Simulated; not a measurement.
# C (Fd-3m):V_C, thermodynamic levels from a 90-atom cell

Aim: at which Fermi levels does V_C in C (Fd-3m) change its charge? The model is a cell of 90 host atoms with 1 C taken out.

Method: place-levels on PBEsol runs: charge-transition levels and formation energies with image-charge correction and potential alignment at the atomic sites; PAW set soft_1.

The experiments to compare with:

For C, diamond (bulk crystal), “Fermi level pinning by defects can explain the large reported carbon 1s binding energy variations in diamond” (2019, arxiv:1902.02958) quotes earlier work: band gap (band gap, experimental literature value) 5.5 eV [literature value quoted in passing in the introduction; temperature not stated].

## 1. The starting structure

The cell holds 89 atoms: 89 C. Cell: a = 7.539 Å, b = 7.539 Å, c = 12.564 Å, α = 60.0°, β = 60.0°, γ = 60.0°. It derives from C (space group Fd-3m). Nearest the centre at fractional (0.417, 0.417, 0.450): C46 at 1.54 Å, C54 at 1.54 Å, C74 at 1.54 Å, C45 at 1.54 Å, C73 at 2.51 Å, C44 at 2.51 Å, C53 at 2.51 Å, C18 at 2.51 Å.

Coordinates:

```xyz
89
Lattice="0.0000 5.3306 5.3306 5.3306 0.0000 5.3306 8.8844 8.8844 0.0000" Properties=species:S:1:pos:R:3 pbc="T T T"
C     0.0000    0.0000    0.0000
C     0.8884    0.8884    0.8884
C     1.7769    1.7769    0.0000
C     2.6653    2.6653    0.8884
C     3.5538    3.5538    0.0000
C     4.4422    4.4422    0.8884
C     5.3306    5.3306    0.0000
C     6.2191    6.2191    0.8884
C     7.1075    7.1075    0.0000
C     7.9960    7.9960    0.8884
C     1.7769    0.0000    1.7769
C     2.6653    0.8884    2.6653
C     3.5538    1.7769    1.7769
C     4.4422    2.6653    2.6653
C     5.3306    3.5538    1.7769
C     6.2191    4.4422    2.6653
C     7.1075    5.3306    1.7769
C     7.9960    6.2191    2.6653
C     8.8844    7.1075    1.7769
C     9.7728    7.9960    2.6653
C     3.5538    0.0000    3.5538
C     4.4422    0.8884    4.4422
C     5.3306    1.7769    3.5538
C     6.2191    2.6653    4.4422
C     7.1075    3.5538    3.5538
C     7.9960    4.4422    4.4422
C     8.8844    5.3306    3.5538
C     9.7728    6.2191    4.4422
C    10.6613    7.1075    3.5538
C    11.5497    7.9960    4.4422
C     0.0000    1.7769    1.7769
C     0.8884    2.6653    2.6653
C     1.7769    3.5538    1.7769
C     2.6653    4.4422    2.6653
C     3.5538    5.3306    1.7769
C     4.4422    6.2191    2.6653
C     5.3306    7.1075    1.7769
C     6.2191    7.9960    2.6653
C     7.1075    8.8844    1.7769
C     7.9960    9.7728    2.6653
C     1.7769    1.7769    3.5538
C     2.6653    2.6653    4.4422
C     3.5538    3.5538    3.5538
C     4.4422    4.4422    4.4422
C     5.3306    5.3306    3.5538
C     7.1075    7.1075    3.5538
C     7.9960    7.9960    4.4422
C     8.8844    8.8844    3.5538
C     9.7728    9.7728    4.4422
C     3.5538    1.7769    5.3306
C     4.4422    2.6653    6.2191
C     5.3306    3.5538    5.3306
C     6.2191    4.4422    6.2191
C     7.1075    5.3306    5.3306
C     7.9960    6.2191    6.2191
C     8.8844    7.1075    5.3306
C     9.7728    7.9960    6.2191
C    10.6613    8.8844    5.3306
C    11.5497    9.7728    6.2191
C     0.0000    3.5538    3.5538
C     0.8884    4.4422    4.4422
C     1.7769    5.3306    3.5538
C     2.6653    6.2191    4.4422
C     3.5538    7.1075    3.5538
C     4.4422    7.9960    4.4422
C     5.3306    8.8844    3.5538
C     6.2191    9.7728    4.4422
C     7.1075   10.6613    3.5538
C     7.9960   11.5497    4.4422
C     1.7769    3.5538    5.3306
C     2.6653    4.4422    6.2191
C     3.5538    5.3306    5.3306
C     4.4422    6.2191    6.2191
C     5.3306    7.1075    5.3306
C     6.2191    7.9960    6.2191
C     7.1075    8.8844    5.3306
C     7.9960    9.7728    6.2191
C     8.8844   10.6613    5.3306
C     9.7728   11.5497    6.2191
C     3.5538    3.5538    7.1075
C     4.4422    4.4422    7.9960
C     5.3306    5.3306    7.1075
C     6.2191    6.2191    7.9960
C     7.1075    7.1075    7.1075
C     7.9960    7.9960    7.9960
C     8.8844    8.8844    7.1075
C     9.7728    9.7728    7.9960
C    10.6613   10.6613    7.1075
C    11.5497   11.5497    7.9960
```

Screening for the image-charge correction: ε∞ = 5.87, ε0 = 5.87, from a response run on this crystal (DFPT, PBEsol) at that run's own cell.

The cell's shortest repeat is 7.5 Å.

## 2. Charge states

Levels follow from differences of total energies between charge states, each relaxed by itself.

Random displacements of about 0.05 Å break the site symmetry at the start, so that the relaxation can reach a distorted minimum if there is one. Forces are taken at one point at (¼, ¼, ¼). The cell holds 2 electrons more than the neutral one, with a uniform background that keeps it neutral on the whole.

The sampling was tested on the host first: at the k-points planned (1x1x1 shifted 0.25 0.25 0.25) its energy lies 0.047 eV an atom from the dense-mesh value, so the final energies take a denser sampling.

One state's input; the others differ in charge, spin, start and seed, and in occupations where the table says so.

File qm2.relax/input.yaml:

```yaml
crystal:
  lattice:
    - [0.0, 1.77688093, 1.77688093]
    - [1.77688093, 0.0, 1.77688093]
    - [1.77688093, 1.77688093, 0.0]
  atoms:
    - { symbol: C, position: [0.0, 0.0, 0.0] }
    - { symbol: C, position: [0.25, 0.25, 0.25] }
  supercell: [3, 3, 5]
  defects: [{ vacancy: 45 }]
total_charge: -2
basis:
  ecutwfc: 420
  xc_grid: 2
hamiltonian:
  xc: pbesol
  pseudopotentials: { kind: paw, paw: { folder: soft_1 }, xc_functional: pbe }
kpoints:
  mp_grid: { grid: [1, 1, 1], shift: [0.25, 0.25, 0.25] }
scf:
  occupations: { method: fixed }
  max_iter: 100
output:
  forces: true
  charged_corrections: { epsilon: 5.87, static_epsilon: 5.87 }
relax:
  f_tol: 0.02
  max_steps: 80
  random_displacement: { amplitude: 0.05, seed: 2993 }
checkpoint:
  write: "../qm2.relax.run"
  compress: false
  write_wavefunctions: true
  write_every: 100000
```

Run with:

```
dft run input.yaml --threads 8 --pin off --max-ram 15073MiB --backend cpu --events-out ev --progress --plain --runs-dir out
```

The relaxed structure is kept and the sampling changed to a 2×2×2 shifted mesh.

The run of this state that the levels use, under PBEsol:

File qm2.point/input.yaml:

```yaml
crystal:
  checkpoint: "../qm2.relax.run"
  host: checkpoint
total_charge: -2
basis:
  ecutwfc: 420
  xc_grid: 2
hamiltonian:
  xc: pbesol
  pseudopotentials: { kind: paw, paw: { folder: soft_1 }, xc_functional: pbe }
kpoints:
  mp_grid: { grid: [2, 2, 2], shift: [0.5, 0.5, 0.5] }
scf:
  occupations: { method: fermi_dirac, width: 0.01 }
  max_iter: 100
output:
  forces: true
  eigenvalues: true
  charged_corrections:
    epsilon: 5.87
    static_epsilon: 5.87
    defect_position: [0.416667, 0.416667, 0.45]
  eigenstates: { localisation: true }
  populations: true
checkpoint:
  read: "../qm2.relax.run"
  write: "../qm2.point.run"
  compress: false
  write_wavefunctions: false
  write_every: 100000
```

Relaxations under PBEsol at one point at (¼, ¼, ¼); times on 8 threads of Intel Xeon 6975P-C (Granite Rapids), shared host:

```
charge  moment (μB)  occupations    outcome  steps  largest displacement against the far atoms (Å)  time
    −2            0        fixed  converged      6                                            0.12  13 s
    −1            1        fixed  converged      6                                            0.13  24 s
     0            0        fixed  converged      7                                            0.14  14 s
    +1            1        fixed  converged      7                                            0.15  32 s
    +2            0        fixed  converged      6                                            0.18  12 s
    −1            3        fixed  converged      6                                            0.11  17 s
    +1            3        fixed  converged      7                                            0.15  30 s
    −2            2        fixed  converged      8                                            0.12  27 s
     0            2        fixed  converged      6                                            0.14  25 s
```

Single points under PBEsol at a 2×2×2 shifted mesh; times on 8 threads of Intel Xeon 6975P-C (Granite Rapids), shared host:

```
charge  moment (μB)  occupations    outcome   time
    −2            0  fermi-dirac  converged   11 s
    −1            1  fermi-dirac  converged   24 s
     0            0  fermi-dirac  converged  8.8 s
    +1            1  fermi-dirac  converged   29 s
    +2            0  fermi-dirac  converged   11 s
    −1            3  fermi-dirac  converged   23 s
    +1            3  fermi-dirac  converged   28 s
    −2            2  fermi-dirac  converged   24 s
     0            2  fermi-dirac  converged   31 s
```

Distances (Å) from the ideal centre to the nearest atoms after relaxation with PBEsol:

| charge | moment (μB) | 1. | 2. | 3. | 4. | 5. | 6. |
| --- | --- | --- | --- | --- | --- | --- | --- |
| −2 | 0 | C 1.63 | C 1.63 | C 1.64 | C 1.64 | C 2.47 | C 2.48 |
| −2 | 2 | C 1.63 | C 1.65 | C 1.65 | C 1.66 | C 2.48 | C 2.48 |
| −1 | 1 | C 1.63 | C 1.64 | C 1.64 | C 1.67 | C 2.49 | C 2.49 |
| −1 | 3 | C 1.63 | C 1.64 | C 1.64 | C 1.65 | C 2.49 | C 2.49 |
| 0 | 0 | C 1.63 | C 1.63 | C 1.67 | C 1.67 | C 2.45 | C 2.46 |
| 0 | 2 | C 1.65 | C 1.65 | C 1.67 | C 1.68 | C 2.47 | C 2.47 |
| +1 | 1 | C 1.67 | C 1.67 | C 1.68 | C 1.69 | C 2.48 | C 2.48 |
| +1 | 3 | C 1.65 | C 1.65 | C 1.67 | C 1.68 | C 2.47 | C 2.47 |
| +2 | 0 | C 1.69 | C 1.69 | C 1.70 | C 1.71 | C 2.49 | C 2.49 |

(Part 1 of 2 ends here.)

[Logs are printed without paths, hosts, clocks, repeated set-up lines and the standing remarks that a program may print on its own settings, such as how far it seeks lower states.]

[Hosts, paths, dates, database ids (printed as entryN), source tags and the programs' standing remarks are cut or masked in the printed files.]

[Where a table of states has a column of steps, it counts the stored structures, which are thinned; the runs took as many ionic steps or more.]

[A defect's name tells the site on which it was built; relaxed atoms can leave that site.]

[For some hosts the program warned that the k-mesh of the response run may be too coarse for force constants and the static dielectric constant; such warnings are not shown here.]
